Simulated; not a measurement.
## Magnetic state of YSi2Ir2 from several starts

Aim: find out whether YSi2Ir2 carries moments, and which collinear order costs least.

Program: an electronic-structure code. Level of theory: PBE; plane-wave spin-polarised DFT, collinear, PAW, self-consistent single point; PAW set soft_1. Results are calculated unless marked as measured.

The database entry behind the starting cell differs from later determinations by our own check (c about 0.9 % long), so it need not match the best structure at ambient conditions.

## (1) The structure

It takes space group I4/mmm (No. 139, tetragonal). Conventional cell: a = 4.050 Å, b = 4.050 Å, c = 9.905 Å, α = 90.00°, β = 90.00°, γ = 90.00°. Nearest to Y lie 10 Si at 3.12 to 3.71 Å and 8 Ir at 3.20 Å. Si has 4 Ir at 2.37 Å and 1 Si at 2.48 Å and 5 Y at 3.12 to 3.71 Å nearest. Nearest to Ir lie 4 Si at 2.37 Å and 4 Ir at 2.86 Å and 4 Y at 3.20 Å. Farther neighbours are not listed.

Coordinates:

```
Y Si Ir
1.0
    -2.02500    2.02500    4.95250
     2.02500   -2.02500    4.95250
     2.02500    2.02500   -4.95250
Y Si Ir
1 2 2
Direct
  0.00000 0.00000 0.00000
  0.37500 0.37500 0.00000
  0.62500 0.62500 0.00000
  0.75000 0.25000 0.50000
  0.25000 0.75000 0.50000
```

## (2) Start 1: ferro ++

The first start has every moment pointing the same way.

File input.yaml:

```yaml
crystal:
  lattice:
    - [-2.025, 2.025, 4.9525]
    - [2.025, -2.025, 4.9525]
    - [2.025, 2.025, -4.9525]
  atoms:
    - { symbol: "Y", position: [0.0, 0.0, 0.0] }
    - { symbol: Si, position: [0.375, 0.375, 0.0] }
    - { symbol: Si, position: [0.625, 0.625, 0.0] }
    - { symbol: Ir, position: [0.75, 0.25, 0.5], spin: 1.0 }
    - { symbol: Ir, position: [0.25, 0.75, 0.5], spin: 1.0 }
magnetization:
  spin_polarized: true
kpoints:
  mp_grid: { grid: [10, 10, 10] }
hamiltonian:
  xc: pbe
  pseudopotentials: { kind: paw, paw: { folder: soft_1 } }
scf:
  occupations: { method: fermi_dirac, width: 0.05 }
  lower_state_search: "off"
checkpoint:
  write: ground.run
  compress: false
  write_wavefunctions: false
  write_every: 100000
```

Run with:

```sh
$ dft run input.yaml --threads 4 --pin off --max-ram 8192MiB --backend cpu --events-out ev --progress --plain --runs-dir out
```

Numbers of over 12 decimals in the logs are rounded to 6 here.

What it wrote:

```text
Engine: dft, aarch64-unknown-linux-gnu
Pseudopotentials: kind: paw
Pseudopotential: Y, paw, valence charge 11, recommended cutoff 420 eV (normal), soft_1/Y.paw
Pseudopotential: Si, paw, valence charge 4, recommended cutoff 420 eV (normal), soft_1/Si.paw
Pseudopotential: Ir, paw, valence charge 17, recommended cutoff 420 eV (normal), soft_1/Ir.paw
Functional definition: PBE
  parameter kappa = 0.804
  parameter beta = 0.066725
  exchange = pbe_x(kappa = kappa, mu = beta*pi^2/3)
  correlation = pbe_c(beta = beta)
Crystal: 5 atoms, lattice volume = 81.233 Å³
Basis set: ecut = 420 eV, 1621 PW (Γ)
Bands: 33, of which v1, the nominal top of the filled ones, is band 27 counted from 1 (26 counted from 0)
Symmetry: 16 space group operations
Space group: I4/mmm (ITA 139), of the structure as read, at distance tolerance 4.3e-5 Å
Magnetic group: BNS 139.531 (UNI 1191), of the structure as read, at distance tolerance 4.3e-5 Å
k-points: 102 of 1000
Non-local potential: Y, projectors of the file, l = 0: 3, l = 1: 2, l = 2: 2, l = 3: 1
Non-local potential: Si, projectors of the file, l = 0: 2, l = 1: 2, l = 2: 1
Non-local potential: Ir, projectors of the file, l = 0: 3, l = 1: 2, l = 2: 2, l = 3: 1
PAW form: soft (Blöchl's): semilocal exchange-correlation on the pseudo side does not see the compensation charge
PAW one-centre angular grid: Y, 590 points (default); XC on 64 Gauss nodes
PAW one-centre angular grid: Si, 110 points (default); XC on 64 Gauss nodes
PAW one-centre angular grid: Ir, 590 points (default); XC on 64 Gauss nodes
Initial density: superposition of atomic densities (chi_scale 0.1, normalization cell, long waves kept (reshape's long-wave potential 0.00 eV rms))
Starting moments: Σ|m| = 2 μB on 2 of 5 sites
Initial wavefunctions: pseudopotential atomic-orbital guess
Functional: x = pbe(κ = 0.804, μ = 0.219515), c = pbe(β = 0.066725)
SCF iter   1: F=—  HF=-28999.954635 eV  |F-HF|=—  |Δ(HF+E_count)|=         —  Δρ=5.95e-2 (↑5.95e-2 ↓2.38e-2)  dr2=3.90e0  dr2_m=7.60e-1  M=0.223 μB ∫|m|=0.367 μB  β_m=0.30  ethr=3.10e-3  ⟨swp⟩=6.2  Hψ=28101  notcnv=0
preconditioner: auto → Kerker (q_TF=auto, 2.541 Å⁻¹)  [metal: Δε(μ)=0.006 eV  Ē_g=10.297 eV  σ=0.050 eV  W_gap=0.03  n_scr=32 (ndim 8)  ℏωp=24.4 eV  f_vac=0.000  D(μ)=1.58/eV (n_scr^D=10)]
spin=Collinear: Kerker preconditioning applied to the charge; magnetization (m = ρ↑ − ρ↓) channel mixes plain (no charge-response kernel on spin).
SCF iter   2: F=—  HF=-28999.442911 eV  |F-HF|=—  |Δ(HF+E_count)|=   5.12e-1  Δρ=3.81e-2 (↑3.81e-2 ↓1.98e-2)  dr2=1.07e0  dr2_m=4.17e-1  M=0.157 μB ∫|m|=0.275 μB  β_m=0.30  ethr=3.10e-3  ⟨swp⟩=2.4  Hψ=10441  notcnv=0  defer=188
SCF iter   3: F=—  HF=-28999.284751 eV  |F-HF|=—  |Δ(HF+E_count)|=   1.58e-1  Δρ=2.00e-2 (↑1.75e-2 ↓2.00e-2)  dr2=1.19e-1  dr2_m=2.25e-1  M=0.105 μB ∫|m|=0.211 μB  β_m=0.30  ethr=2.02e-3  ⟨swp⟩=2.0  Hψ=10024  notcnv=0  defer=199
SCF iter   4: F=—  HF=-28999.299137 eV  |F-HF|=—  |Δ(HF+E_count)|=   1.44e-2  Δρ=1.35e-2 (↑1.35e-2 ↓1.21e-2)  dr2=8.01e-3  dr2_m=1.21e-1  M=0.082 μB ∫|m|=0.168 μB  β_m=0.30  ethr=2.24e-4  ⟨swp⟩=2.4  Hψ=12508  notcnv=0  defer=152
SCF iter   5: F=—  HF=-28999.314667 eV  |F-HF|=—  |Δ(HF+E_count)|=   1.55e-2  Δρ=9.50e-3 (↑9.50e-3 ↓9.38e-3)  dr2=1.52e-3  dr2_m=6.56e-2  M=0.062 μB ∫|m|=0.132 μB  β_m=0.30  ethr=1.51e-5  ⟨swp⟩=1.5  Hψ=7894  notcnv=0  defer=151
SCF iter   6: F=—  HF=-28999.324122 eV  |F-HF|=—  |Δ(HF+E_count)|=   9.45e-3  Δρ=6.93e-3 (↑6.93e-3 ↓6.93e-3)  dr2=7.97e-5  dr2_m=3.57e-2  M=0.048 μB ∫|m|=0.104 μB  β_m=0.30  ethr=2.88e-6  ⟨swp⟩=2.0  Hψ=11995  notcnv=0  defer=151
SCF iter   7: F=—  HF=-28999.329310 eV  |F-HF|=—  |Δ(HF+E_count)|=   5.19e-3  Δρ=5.14e-3 (↑5.13e-3 ↓5.14e-3)  dr2=4.79e-5  dr2_m=1.96e-2  M=0.036 μB ∫|m|=0.082 μB  β_m=0.30  ethr=1.50e-7  ⟨swp⟩=2.2  Hψ=10257  notcnv=0  defer=151
Mixer restart at iter 7: flushing history
spin-set hold released at iteration 7 (site moments contracting): the magnetisation degrees of freedom join the quasi-Newton model from the next iteration; the mixer history was flushed
SCF iter   8: F=—  HF=-28999.332212 eV  |F-HF|=—  |Δ(HF+E_count)|=   2.90e-3  Δρ=3.82e-3 (↑3.80e-3 ↓3.82e-3)  dr2=3.05e-5  dr2_m=1.08e-2  M=0.028 μB ∫|m|=0.065 μB  β_m=0.65  ethr=9.04e-8  ⟨swp⟩=2.4  Hψ=11231  notcnv=0  defer=151
SCF iter   9: F=—  HF=-28999.336017 eV  |F-HF|=—  |Δ(HF+E_count)|=   3.81e-3  Δρ=1.66e-4 (↑1.66e-4 ↓1.63e-4)  dr2=2.12e-6  dr2_m=1.99e-5  M=0.003 μB ∫|m|=0.009 μB  β_m=0.82  ethr=5.75e-8  ⟨swp⟩=3.0  Hψ=14954  notcnv=0  defer=151
SCF iter  10: F=—  HF=-28999.336050 eV  |F-HF|=—  |Δ(HF+E_count)|=   3.30e-5  Δρ=6.56e-5 (↑5.94e-5 ↓6.56e-5)  dr2=5.22e-7  dr2_m=2.85e-6  M=0.001 μB ∫|m|=0.004 μB  β_m=0.91  ethr=4.00e-9  ⟨swp⟩=3.1  Hψ=13212  notcnv=0  defer=151
SCF iter  11: F=—  HF=-28999.336056 eV  |F-HF|=—  |Δ(HF+E_count)|=   6.09e-6  Δρ=7.34e-6 (↑7.34e-6 ↓7.21e-6)  dr2=1.59e-7  dr2_m=2.36e-8  M=0.000 μB ∫|m|=0.000 μB  β_m=0.93  ethr=9.86e-10  ⟨swp⟩=3.1  Hψ=13732  notcnv=0  defer=151
iter 12 did not close the SCF: its close was put off for a magnetic moment that had not settled (scf_convergence_deferred on its scf_iter line)
SCF iter  12: F=-28999.336057 eV  HF=-28999.336057 eV  |F-HF|=2.54e-9  |Δ(HF+E_count)|=   6.76e-8  Δρ=3.30e-6 (↑3.12e-6 ↓3.30e-6)  dr2=2.05e-8  dr2_m=4.95e-9  M=0.000 μB ∫|m|=0.000 μB  β_m=0.97  ethr=1.89e-10  ⟨swp⟩=2.8  Hψ=13710  notcnv=0
iter 13 did not close the SCF: its close was put off for a magnetic moment that had not settled (scf_convergence_deferred on its scf_iter line)
SCF iter  13: F=-28999.336057 eV  HF=-28999.336057 eV  |F-HF|=3.17e-10  |Δ(HF+E_count)|=   1.82e-8  Δρ=8.70e-7 (↑8.70e-7 ↓8.30e-7)  dr2=1.90e-9  dr2_m=3.49e-10  M=0.000 μB ∫|m|=0.000 μB  β_m=0.98  ethr=3.86e-11  ⟨swp⟩=1.0  Hψ=17752  notcnv=0
SCF iter  14: F=-28999.336057 eV  HF=-28999.336057 eV  |F-HF|=6.91e-11  |Δ(HF+E_count)|=  7.57e-10  Δρ=1.17e-7 (↑1.03e-7 ↓1.17e-7)  dr2=9.57e-11  dr2_m=2.49e-12  M=-0.000 μB ∫|m|=0.000 μB  ethr=3.59e-12  ⟨swp⟩=1.0  Hψ=17787  notcnv=0
WARN: the starting moments were not kept: the SCF closed with an absolute magnetisation of 2.4e-6 μB, where they sum to 2 μB in size (2 sites). That is at most 0.1 of that sum. Measured as dr2_m measures the in/out step, that magnetisation stands 4.1e-13 eV from none, at or under the dr2_threshold of 1.0e-7 eV: it is no larger than a step whose dr2_m would equal this threshold. The system may hold no moment; this SCF [...]
SCF 1 converged in 14 iterations: F = -28999.336057 eV  dr2 = 9.57e-11
  greatest PAW one-centre occupation: 1.000 electrons in one spin orbital (limit 2), on the Ir atom at site 4 (counted from 0), in its partial waves of l = 0
SCF converged after 14 iterations
Magnetization: -0.0000 μB (26.5000 up, 26.5000 down)
Absolute magnetization: 0.0000 μB (∫|ρ↑−ρ↓|, with the PAW one-centre terms)
Spin contamination: 0.0000 ħ² per cell (⟨S²⟩ above its minimum at these occupations)
Per-site moments (μB) at R_I (Å): [(-2.0288121855270734e-7, 1.286987), (-9.496919300756994e-9, 0.979075), (-9.496919305474905e-9, 0.979075), (-4.4086435677048665e-7, 0.979075), (-4.408643567600154e-7, 0.979075)]
Free energy (F): -28999.336057 eV
Harris-Foulkes:  -28999.336057 eV  (|F-HF|=6.91e-11)
Internal energy: -28999.321935 eV  (E = F + TS)
E sigma→0 (E₀):  -28999.328996 eV
Entropy (-TS):   -0.014121 eV (-2.824 meV/atom)
Fermi energy:    16.667958 eV
--- Per-component energies (eV) ---
  E_band       = -434.114768
  E_kinetic    = 1491.527272
  E_local      = -4413.194086  (includes V_loc(G=0)·N_el)
  E_nonlocal   = 449.297764
  E_hartree    = 1732.638642
  E_xc         = -759.326723
  E_vxc        = -824.162341  (∫ρ·V_xc dr)
  E_paw        = -22369.484262  (= ΣΔE_a)
  E_vpaw       = -602.861928  (= ΣTr[D̂ρ^β])
  E_aug_tail   = 0.000816  (compensation charges beyond the density's cutoff)
  E_ewald      = -5130.781358
  E_smearing   = -0.014121  (= −TS)
  E_closure    = 0.000000  (closes the sum)
  Σ components = -28999.336057   (vs F -28999.336057, Δ=0.00e0)
```

Run time: 12 s. Hardware: 4 threads of Arm Neoverse V2, shared host; peak memory 0.54 GiB.

The site moment vanishes on all atoms.

The run ends non-magnetic by the rule used here (no moment over 0.15 μB; the largest is 0.000).

## (3) Run 2 (antiferro q=(0,0,1/2) +−−+)

Wavevectors q are in fractions of the reciprocal vectors of the first cell as typed.

Now an order with opposed moments, at the same cutoff and smearing.

The cell is doubled to 10 atoms to hold this order.

input.yaml, the sections that differ from step 2:

```yaml
crystal:
  lattice:
    - [-2.025, 2.025, 4.9525]
    - [2.025, -2.025, 4.9525]
    - [4.05, 4.05, -9.905]
  atoms:
    - { symbol: "Y", position: [0.0, 0.0, 0.0] }
    - { symbol: "Y", position: [0.0, 0.0, 0.5] }
    - { symbol: Si, position: [0.375, 0.375, 0.0] }
    - { symbol: Si, position: [0.375, 0.375, 0.5] }
    - { symbol: Si, position: [0.625, 0.625, 0.0] }
    - { symbol: Si, position: [0.625, 0.625, 0.5] }
    - { symbol: Ir, position: [0.75, 0.25, 0.25], spin: 1.0 }
    - { symbol: Ir, position: [0.75, 0.25, 0.75], spin: -1.0 }
    - { symbol: Ir, position: [0.25, 0.75, 0.25], spin: -1.0 }
    - { symbol: Ir, position: [0.25, 0.75, 0.75], spin: 1.0 }
kpoints:
  mp_grid: { grid: [10, 10, 5] }
output:
  write_density: true
  write_potential: true
  elf: true
  volumetric_format: npy
# magnetization, hamiltonian, scf, checkpoint: as in step 2
```

What it wrote:

```text
[...]
Crystal: 10 atoms, lattice volume = 162.467 Å³
Basis set: ecut = 420 eV, 3211 PW (Γ)
Bands: 66, of which v1, the nominal top of the filled ones, is band 53 counted from 1 (52 counted from 0)
Symmetry: 8 space group operations
[...]
k-points: 93 of 500
[...]
Starting moments: Σ|m| = 4 μB on 4 of 10 sites
Starting magnetic order: antiferromagnet; a translation exchanges its spin sublattices: spin-degenerate at every k-point
[...]
SCF iter   1: F=—  HF=-57999.939623 eV  |F-HF|=—  |Δ(HF+E_count)|=         —  Δρ=4.44e-2 (↑4.44e-2 ↓4.44e-2)  dr2=7.75e0  dr2_m=1.41e0  M=0.000 μB ∫|m|=0.823 μB  β_m=0.30  ethr=3.10e-3  ⟨swp⟩=6.1  Hψ=23805  notcnv=0  defer=9
[...]
SCF iter  14: F=-57998.672113 eV  HF=-57998.672113 eV  |F-HF|=5.82e-11  |Δ(HF+E_count)|=   1.06e-9  Δρ=1.07e-7 (↑1.07e-7 ↓1.07e-7)  dr2=9.81e-11  dr2_m=9.62e-12  M=0.000 μB ∫|m|=0.000 μB  ethr=4.67e-12  ⟨swp⟩=1.0  Hψ=14895  notcnv=0
[...]
SCF 1 converged in 14 iterations: F = -57998.672113 eV  dr2 = 9.81e-11
[...]
SCF converged after 14 iterations
Magnetization: 0.0000 μB (53.0000 up, 53.0000 down)
Absolute magnetization: 0.0000 μB (∫|ρ↑−ρ↓|, with the PAW one-centre terms)
[...]
Per-site moments (μB) at R_I (Å): [(-1.072103210970704e-17, 1.286987), (1.072103210970704e-17, 1.286987), (2.2015698523580055e-18, 0.979075), (-2.2015765068099487e-18, 0.979075), (1.6241719426704142e-18, 0.979075), (-1.6241631229672579e-18, 0.979075), (-6.675496274197728e-7, 0.979075), (6.675496274197731e-7, 0.979075), (6.675496274664801e-7, 0.979075), (-6.6754962746648e-7, 0.979075)]
Free energy (F): -57998.672113 eV
[...]
Internal energy: -57998.643870 eV  (E = F + TS)
E sigma→0 (E₀):  -57998.657992 eV
Entropy (-TS):   -0.028243 eV (-2.824 meV/atom)
Fermi energy:    16.667958 eV
[...]
--- Band table (eV; the first three rows and the last of 186) ---
  k-point 0 ↑: bands = [... 49 lower, 15.0014, 15.3784, 15.4040, 15.4040, 15.9850, 17.2215, 17.5662, 17.7490, ... 9 higher]
  k-point 1 ↑: bands = [... 49 lower, 15.0069, 15.1115, 15.2454, 15.3225, 15.9132, 17.4193, 17.5234, 17.7514, ... 9 higher]
  k-point 2 ↑: bands = [... 49 lower, 14.6674, 14.7630, 15.1401, 15.5783, 15.7653, 17.0724, 17.2146, 17.6505, ... 9 higher]
  k-point 92 ↓: bands = [... 49 lower, 14.6288, 16.2909, 17.1998, 17.4444, 17.5622, 17.5887, 18.2968, 18.4340, ... 9 higher]
```

Wall time 25 s (4 threads); peak memory 1.3 GiB.

The site moment vanishes on all atoms.

The run ends non-magnetic by the rule used here (no moment over 0.15 μB; the largest is 0.000).

## (4) Run 3 (antiferro q=(1/2,1/2,1/2) +−−+)

A self-consistent run from these starting moments shows which magnetic state they lead to.

The cell is doubled to 10 atoms to hold this order.

This run holds the same structure in another cell (a 5.721 → 11.442 Å, b 5.721 → 9.905 Å, c 11.442 → 4.050 Å, α 138.5 → 90.0°, β 138.5 → 69.3°, γ 60.1 → 30.0°).

input.yaml, the sections that differ from step 3:

```yaml
crystal:
  lattice:
    - [-4.05, 4.05, 9.905]
    - [0.0, 0.0, 9.905]
    - [0.0, 4.05, 0.0]
  atoms:
    - { symbol: "Y", position: [0.0, 0.0, 0.0] }
    - { symbol: "Y", position: [0.5, 0.0, 0.0] }
    - { symbol: Si, position: [0.0, 0.375, 0.0] }
    - { symbol: Si, position: [0.5, 0.375, 0.0] }
    - { symbol: Si, position: [0.0, 0.625, 0.0] }
    - { symbol: Si, position: [0.5, 0.625, 0.0] }
    - { symbol: Ir, position: [0.0, 0.25, 0.5], spin: 1.0 }
    - { symbol: Ir, position: [0.5, 0.25, 0.5], spin: -1.0 }
    - { symbol: Ir, position: [0.5, 0.75, 0.5], spin: -1.0 }
    - { symbol: Ir, position: [0.0, 0.75, 0.5], spin: 1.0 }
kpoints:
  mp_grid: { grid: [5, 10, 10] }
# magnetization, hamiltonian, scf, checkpoint: as in step 3
# output: removed
```

What it wrote:

```text
[...]
Free energy (F): -57998.672030 eV
[...]
Internal energy: -57998.643788 eV  (E = F + TS)
E sigma→0 (E₀):  -57998.657909 eV
Entropy (-TS):   -0.028243 eV (-2.824 meV/atom)
Fermi energy:    16.667942 eV
[...]
[key lines of the parts left out:]
SCF converged after 13 iterations
Magnetization: 0.0000 μB (53.0000 up, 53.0000 down)
```

Elapsed: 15 s, on 4 threads; peak memory 0.99 GiB; 60 s of CPU time.

The site moment vanishes on all atoms.

The run ends non-magnetic by the rule used here (no moment over 0.15 μB; the largest is 0.000).

## (5) Order 4, typed as antiferro +−

The density is converged from the given moments; the state reached depends on that start.

input.yaml, the sections that differ from step 4:

```yaml
crystal:
  lattice:
    - [-2.025, 2.025, 4.9525]
    - [2.025, -2.025, 4.9525]
    - [2.025, 2.025, -4.9525]
  atoms:
    - { symbol: "Y", position: [0.0, 0.0, 0.0] }
    - { symbol: Si, position: [0.375, 0.375, 0.0] }
    - { symbol: Si, position: [0.625, 0.625, 0.0] }
    - { symbol: Ir, position: [0.75, 0.25, 0.5], spin: 1.0 }
    - { symbol: Ir, position: [0.25, 0.75, 0.5], spin: -1.0 }
kpoints:
  mp_grid: { grid: [10, 10, 10] }
# magnetization, hamiltonian, scf, checkpoint: as in step 4
```

What it wrote:

```text
[...]
Crystal: 5 atoms, lattice volume = 81.233 Å³
Basis set: ecut = 420 eV, 1621 PW (Γ)
Bands: 33, of which v1, the nominal top of the filled ones, is band 27 counted from 1 (26 counted from 0)
[... 1 set-up line as in the run before ...]
[...]
k-points: 102 of 1000 (time reversal used)
[...]
Starting moments: Σ|m| = 2 μB on 2 of 5 sites
[...]
Per-site moments (μB) at R_I (Å): [(4.957704870401261e-11, 1.286987), (2.4648291240138307e-10, 0.979075), (2.4648292583771586e-10, 0.979075), (-2.8151109998045446e-6, 0.979075), (2.8134282028005474e-6, 0.979075)]
Free energy (F): -28999.336057 eV
[...]
Internal energy: -28999.321935 eV  (E = F + TS)
E sigma→0 (E₀):  -28999.328996 eV
Entropy (-TS):   -0.014122 eV (-2.824 meV/atom)
Fermi energy:    16.667952 eV
[...]
[key lines of the parts left out:]
SCF converged after 13 iterations
Magnetization: -0.0000 μB (26.5000 up, 26.5000 down)
```

The job ended after 20 s (4 threads; peak memory 0.59 GiB; 79 s of CPU time).

The run ends non-magnetic by the rule used here (no moment over 0.15 μB; the largest is 0.000).

## (6) Summary of results

- lowest state found: non-magnetic
- starts that kept a moment: 0 of 4

**Reading.** None of the 4 starts keeps a moment, so these runs find no magnetism at this level; orders in larger cells may still exist. The runs' energies spread over 0.0083 meV an atom.

Caveats: Only free energies at a smearing of 0.05 eV are compared; with states at the Fermi level the differences shift at zero width. Only 1 distinct end states were reached, which is no proof of the ground state: further patterns and wavevectors are not in the ranking. The cell is a database entry; whether it is the phase that this substance takes at low temperature was not checked, so the results belong to this structure alone. The program's own search for lower states was off in the run that this rests on.

[Logs and program files are shortened in this print: banners, set-up blocks, solver, clock and traceback lines can be left out without a mark of their own.]

[Logs are printed without paths, hosts, clocks, repeated set-up lines and the standing remarks that a program may print on its own settings, such as how far it seeks lower states.]

[Hosts, paths, dates, database ids (printed as entryN), source tags and the programs' standing remarks are cut or masked in the printed files.]

[Where a cell is said to come from a database of computed structures, the database is the Materials Project.]
